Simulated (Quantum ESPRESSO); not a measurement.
# Band extrema and thermoelectric coefficients of Rb2Te, part 3 of 5

How do electrons and holes move in Rb2Te? Find the band edges, their curvature and the transport coefficients against doping.

Quantum ESPRESSO 7.5; DFT LDA, scalar-relativistic, plane waves, GBRV ultrasoft pseudopotentials.

So far, gap on the ground-state mesh (eV): step 2 (a first look on a coarse mesh) 1.65; step 3 (relaxing the structure) 1.81. The relaxed cell has a = 8.261 Å (conventional setting).

## 4. Ground state

The self-consistent density of the unstrained cell, on which its band runs build.

scf.in reads:

```
 &control
    calculation='scf',
    prefix='x',
    outdir='./tmp',
    pseudo_dir='./pseudo',
    tprnfor=.true.,
    tstress=.true.,
 /
 &system
    ibrav=0,
    nat=3,
    ntyp=2,
    ecutwfc=40.0,
    ecutrho=240.0,
    occupations='fixed',
    nbnd=14,
 /
 &electrons
    conv_thr=1.0d-12,
    mixing_beta=0.7,
    electron_maxstep=100,
 /
ATOMIC_SPECIES
 Rb     85.4678  Rb.upf
 Te    127.6000  Te.upf
CELL_PARAMETERS angstrom
     0.000000000    4.130512670    4.130512670
     4.130512670    0.000000000    4.130512670
     4.130512670    4.130512670    0.000000000
ATOMIC_POSITIONS crystal
 Rb     0.250000000   0.250000000   0.250000000
 Rb     0.750000000   0.750000000   0.750000000
 Te     0.000000000   0.000000000   0.000000000
K_POINTS automatic
 6 6 6 0 0 0
```

Started as:

```
$ OMP_NUM_THREADS=1 mpirun -n 4 pw.x -nk 4 -in scf.in > scf.out
```

Log:

```text
[banner, memory and clock lines left out]
Program PWSCF v.7.5

     Message from routine setup:
     using ibrav=0 with symmetry is DISCOURAGED, use correct ibrav instead

     G-vector sticks info

     bravais-lattice index     =            0
     lattice parameter (alat)  =      11.0387  a.u.
     unit-cell volume          =     951.1269 (a.u.)^3
     number of atoms/cell      =            3
     number of atomic types    =            2
     number of electrons       =        24.00
     number of Kohn-Sham states=           14
     kinetic-energy cutoff     =      40.0000  Ry
     charge density cutoff     =     240.0000  Ry
     scf convergence threshold =      1.0E-12
     mixing beta               =       0.7000
     number of iterations used =            8  plain     mixing
     Exchange-correlation= SLA  PZ   NOGX NOGC
                           (   1   1   0   0   0   0   0)

     celldm(1)=  11.038697  celldm(2)=   0.000000  celldm(3)=   0.000000
     celldm(4)=   0.000000  celldm(5)=   0.000000  celldm(6)=   0.000000

     crystal axes: (cart. coord. in units of alat)
               a(1) = (   0.000000   0.707107   0.707107 )
               a(2) = (   0.707107   0.000000   0.707107 )
               a(3) = (   0.707107   0.707107   0.000000 )

     reciprocal axes: (cart. coord. in units 2 pi/alat)
               b(1) = ( -0.707107  0.707107  0.707107 )
               b(2) = (  0.707107 -0.707107  0.707107 )
               b(3) = (  0.707107  0.707107 -0.707107 )

     PseudoPot. # 1 for Rb read from file:
     ./pseudo/Rb.upf
     Pseudo is Ultrasoft + core correction, Zval =  9.0
     Using radial grid of  881 points,  6 beta functions with:
                l(1) =   0
                l(2) =   0
                l(3) =   1
                l(4) =   1
                l(5) =   2
                l(6) =   2
     Q(r) pseudized with  8 coefficients,  rinner =    1.900   1.900   1.900
                                                       1.900   1.900

     PseudoPot. # 2 for Te read from file:
     ./pseudo/Te.upf
     Pseudo is Ultrasoft + core correction, Zval =  6.0
     Using radial grid of  891 points,  5 beta functions with:
                l(1) =   0
                l(2) =   0
                l(3) =   1
                l(4) =   1
                l(5) =   2
     Q(r) pseudized with  6 coefficients,  rinner =    1.800   1.800   1.800
                                                       1.800   1.800

     atomic species   valence    mass     pseudopotential
     Rb                9.00    85.46780     Rb( 1.00)
     Te                6.00   127.60000     Te( 1.00)

     48 Sym. Ops., with inversion, found

   Cartesian axes

     site n.     atom                  positions (alat units)
         1        Rb     tau(   1) = (   0.3535534   0.3535534   0.3535534  )
         2        Rb     tau(   2) = (   1.0606602   1.0606602   1.0606602  )
         3        Te     tau(   3) = (   0.0000000   0.0000000   0.0000000  )

     number of k points=    16
                       cart. coord. in units 2pi/alat
        k(    1) = (   0.0000000   0.0000000   0.0000000), wk =   0.0092593
        k(    2) = (   0.1178511   0.1178511  -0.1178511), wk =   0.0740741
        k(    3) = (   0.2357023   0.2357023  -0.2357023), wk =   0.0740741
        k(    4) = (  -0.3535534  -0.3535534   0.3535534), wk =   0.0370370
        k(    5) = (   0.2357023   0.0000000  -0.0000000), wk =   0.0555556
        k(    6) = (   0.3535534   0.1178511  -0.1178511), wk =   0.2222222
        k(    7) = (  -0.2357023  -0.4714045   0.4714045), wk =   0.2222222
        k(    8) = (  -0.1178511  -0.3535534   0.3535534), wk =   0.2222222
        k(    9) = (   0.0000000  -0.2357023   0.2357023), wk =   0.1111111
        k(   10) = (   0.4714045   0.0000000  -0.0000000), wk =   0.0555556
        k(   11) = (  -0.1178511  -0.5892557   0.5892557), wk =   0.2222222
        k(   12) = (  -0.0000000  -0.4714045   0.4714045), wk =   0.1111111
        k(   13) = (  -0.7071068   0.0000000   0.0000000), wk =   0.0277778
        k(   14) = (  -0.2357023  -0.4714045   0.7071068), wk =   0.2222222
        k(   15) = (  -0.1178511  -0.3535534   0.5892557), wk =   0.2222222
        k(   16) = (  -0.7071068   0.2357023   0.0000000), wk =   0.1111111

     Dense  grid:    59679 G-vectors     FFT dimensions: (  60,  60,  60)

     Smooth grid:    32647 G-vectors     FFT dimensions: (  45,  45,  45)

     Initial potential from superposition of free atoms

     starting charge      22.9911, renormalised to      24.0000

     negative rho (up, down):  1.312E-01 0.000E+00
     Starting wfcs are   24 randomized atomic wfcs

     per-process dynamical memory:    48.2 Mb

     Self-consistent Calculation

     iteration #  1     ecut=    40.00 Ry     beta= 0.70
     Davidson diagonalization with overlap
     ethr =  1.00E-02,  avg # of iterations =  2.2

     negative rho (up, down):  1.236E-01 0.000E+00

     total energy              =    -133.17837704 Ry
     estimated scf accuracy    <       0.32043621 Ry

     iteration #  2     ecut=    40.00 Ry     beta= 0.70
     Davidson diagonalization with overlap
     ethr =  1.34E-03,  avg # of iterations =  2.6

     negative rho (up, down):  1.260E-01 0.000E+00

     total energy              =    -133.27134676 Ry
     estimated scf accuracy    <       0.09488843 Ry

     iteration #  3     ecut=    40.00 Ry     beta= 0.70
     Davidson diagonalization with overlap
     ethr =  3.95E-04,  avg # of iterations =  2.0

     negative rho (up, down):  1.268E-01 0.000E+00

     total energy              =    -133.29151481 Ry
     estimated scf accuracy    <       0.00110218 Ry

     iteration #  4     ecut=    40.00 Ry     beta= 0.70
     Davidson diagonalization with overlap
     ethr =  4.59E-06,  avg # of iterations =  6.3

     negative rho (up, down):  1.265E-01 0.000E+00

     total energy              =    -133.29189721 Ry
     estimated scf accuracy    <       0.00017832 Ry

     iteration #  5     ecut=    40.00 Ry     beta= 0.70
     Davidson diagonalization with overlap
     ethr =  7.43E-07,  avg # of iterations =  2.3

     negative rho (up, down):  1.263E-01 0.000E+00

     total energy              =    -133.29194102 Ry
     estimated scf accuracy    <       0.00000241 Ry

     iteration #  6     ecut=    40.00 Ry     beta= 0.70
     Davidson diagonalization with overlap
     ethr =  1.00E-08,  avg # of iterations =  5.1

     negative rho (up, down):  1.262E-01 0.000E+00

     total energy              =    -133.29194446 Ry
     estimated scf accuracy    <       0.00000012 Ry

     iteration #  7     ecut=    40.00 Ry     beta= 0.70
     Davidson diagonalization with overlap
     ethr =  5.17E-10,  avg # of iterations =  3.6

     negative rho (up, down):  1.261E-01 0.000E+00

     total energy              =    -133.29194447 Ry
     estimated scf accuracy    <       0.00000004 Ry

     iteration #  8     ecut=    40.00 Ry     beta= 0.70
     Davidson diagonalization with overlap
     ethr =  1.57E-10,  avg # of iterations =  2.1

     negative rho (up, down):  1.261E-01 0.000E+00

     total energy              =    -133.29194448 Ry
     estimated scf accuracy    <          3.2E-10 Ry

     iteration #  9     ecut=    40.00 Ry     beta= 0.70
     Davidson diagonalization with overlap
     ethr =  1.34E-12,  avg # of iterations =  4.9

     negative rho (up, down):  1.261E-01 0.000E+00

     total energy              =    -133.29194448 Ry
     estimated scf accuracy    <          3.4E-11 Ry

     iteration # 10     ecut=    40.00 Ry     beta= 0.70
     Davidson diagonalization with overlap
     ethr =  1.42E-13,  avg # of iterations =  2.6

     negative rho (up, down):  1.261E-01 0.000E+00

     total energy              =    -133.29194448 Ry
     estimated scf accuracy    <          6.5E-12 Ry

     iteration # 11     ecut=    40.00 Ry     beta= 0.70
     Davidson diagonalization with overlap
     ethr =  1.00E-13,  avg # of iterations =  2.0

     negative rho (up, down):  1.261E-01 0.000E+00

     total energy              =    -133.29194448 Ry
     estimated scf accuracy    <          1.0E-12 Ry

     iteration # 12     ecut=    40.00 Ry     beta= 0.70
     Davidson diagonalization with overlap
     ethr =  1.00E-13,  avg # of iterations =  1.0

     negative rho (up, down):  1.261E-01 0.000E+00

     End of self-consistent calculation

          k = 0.0000 0.0000 0.0000 (  4015 PWs)   bands (ev):

   -23.5937 -23.5346  -7.8343  -7.8343  -7.8343  -7.5850  -7.5850  -7.5850
    -6.1014   2.3213   2.3213   2.3213   4.4497   6.8348

          k = 0.1179 0.1179-0.1179 (  4047 PWs)   bands (ev):

   -23.5895 -23.5384  -7.8331  -7.8203  -7.8203  -7.6586  -7.6043  -7.6043
    -6.0077   2.1431   2.3666   2.3666   5.0073   6.8993

          k = 0.2357 0.2357-0.2357 (  4068 PWs)   bands (ev):

   -23.5784 -23.5488  -7.8751  -7.7803  -7.7803  -7.7362  -7.6548  -7.6548
    -5.8476   1.9740   2.4599   2.4599   5.9438   7.0976

          k =-0.3536-0.3536 0.3536 (  4092 PWs)   bands (ev):

   -23.5635 -23.5634  -7.9211  -7.7412  -7.7286  -7.7286  -7.7117  -7.7117
    -5.7776   1.9438   2.5080   2.5080   6.4945   6.6906

          k = 0.2357 0.0000-0.0000 (  4056 PWs)   bands (ev):

   -23.5885 -23.5393  -7.8528  -7.8528  -7.7558  -7.7507  -7.5742  -7.5742
    -5.9826   2.0527   2.4037   2.4037   5.1870   6.6981

          k = 0.3536 0.1179-0.1179 (  4051 PWs)   bands (ev):

   -23.5806 -23.5465  -7.9174  -7.8512  -7.8325  -7.6827  -7.5979  -7.5847
    -5.8565   1.9305   2.4453   2.4905   5.9095   6.6511

          k =-0.2357-0.4714 0.4714 (  4050 PWs)   bands (ev):

   -23.5683 -23.5584  -8.0013  -7.8282  -7.8126  -7.6577  -7.6297  -7.6143
    -5.7661   1.9829   2.4024   2.5412   6.1115   6.7989

          k =-0.1179-0.3536 0.3536 (  4063 PWs)   bands (ev):

   -23.5720 -23.5549  -7.9837  -7.8148  -7.7454  -7.7192  -7.6946  -7.5708
    -5.7862   2.0157   2.3857   2.5025   6.1429   6.8258

          k = 0.0000-0.2357 0.2357 (  4059 PWs)   bands (ev):

   -23.5834 -23.5440  -7.8976  -7.7806  -7.7634  -7.7588  -7.6677  -7.5639
    -5.9012   2.0247   2.4128   2.4146   5.6669   6.8914

          k = 0.4714 0.0000-0.0000 (  4056 PWs)   bands (ev):

   -23.5781 -23.5486  -8.0254  -7.8889  -7.8889  -7.5928  -7.5527  -7.5527
    -5.8001   1.7740   2.5643   2.5643   5.7661   7.0579

          k =-0.1179-0.5893 0.5893 (  4072 PWs)   bands (ev):

   -23.5717 -23.5547  -8.1040  -7.8886  -7.8812  -7.5726  -7.5653  -7.5359
    -5.7402   1.8222   2.5104   2.6081   5.6102   6.7854

          k =-0.0000-0.4714 0.4714 (  4087 PWs)   bands (ev):

   -23.5632 -23.5632  -8.0885  -7.8646  -7.8284  -7.6355  -7.6173  -7.5255
    -5.7350   2.0830   2.2575   2.5769   5.7574   6.9348

          k =-0.7071 0.0000 0.0000 (  4088 PWs)   bands (ev):

   -23.5730 -23.5533  -8.1452  -7.9066  -7.9066  -7.5420  -7.5420  -7.5081
    -5.7259   1.7002   2.6417   2.6417   5.4342   6.5069

          k =-0.2357-0.4714 0.7071 (  4072 PWs)   bands (ev):

   -23.5732 -23.5535  -8.0338  -7.8885  -7.8042  -7.6563  -7.6037  -7.5436
    -5.7736   1.9415   2.4046   2.5534   5.8807   7.0768

          k =-0.1179-0.3536 0.5893 (  4066 PWs)   bands (ev):

   -23.5632 -23.5632  -8.0845  -7.9056  -7.7347  -7.7306  -7.5550  -7.5494
    -5.7350   2.0979   2.2274   2.5934   5.7619   7.0925

          k =-0.7071 0.2357 0.0000 (  4086 PWs)   bands (ev):

   -23.5681 -23.5582  -8.1284  -7.9266  -7.8195  -7.6374  -7.5337  -7.5164
    -5.7218   1.9193   2.3850   2.6344   5.5531   6.8355

     highest occupied, lowest unoccupied level (ev):     2.6417    4.4497

!    total energy              =    -133.29194448 Ry
     estimated scf accuracy    <          3.7E-13 Ry

     The total energy is the sum of the following terms:
     one-electron contribution =     -36.93758521 Ry
     hartree contribution      =      24.78210039 Ry
     xc contribution           =     -40.58098506 Ry
     ewald contribution        =     -80.55547460 Ry

     convergence has been achieved in  12 iterations

     negative rho (up, down):  1.261E-01 0.000E+00

     Forces acting on atoms (cartesian axes, Ry/au):

     atom    1 type  1   force =    -0.00000000    0.00000000    0.00000000
     atom    2 type  1   force =     0.00000000   -0.00000000    0.00000000
     atom    3 type  2   force =     0.00000000    0.00000000   -0.00000000

     Total force =     0.000000     Total SCF correction =     0.000000

     Computing stress (Cartesian axis) and pressure

     negative rho (up, down):  1.261E-01 0.000E+00
          total   stress  (Ry/bohr**3)                   (kbar)     P=       -0.00
  -0.00000003  -0.00000000  -0.00000000           -0.00       -0.00       -0.00
   0.00000000  -0.00000003  -0.00000000            0.00       -0.00       -0.00
  -0.00000000  -0.00000000  -0.00000003           -0.00       -0.00       -0.00

     XML data file, charge density, pseudopotentials, collected wavefunctions
```

Wall time 9.4 s (4 MPI ranks of Intel Xeon Platinum 8488C (Sapphire Rapids), shared host); peak memory 0.16 GiB.

At this level the gap is 1.81 eV on the k-mesh of the self-consistent run, which can miss the band edges.

[end of part 3 of 5]

[Launcher and loader lines and one remark on files are left out of these logs.]

[Logs are printed without paths, hosts, clocks, repeated set-up lines and the standing remarks that a program may print on its own settings, such as how far it seeks lower states.]

[Hosts, paths, dates, database ids (printed as entryN), source tags and the programs' standing remarks are cut or masked in the printed files.]
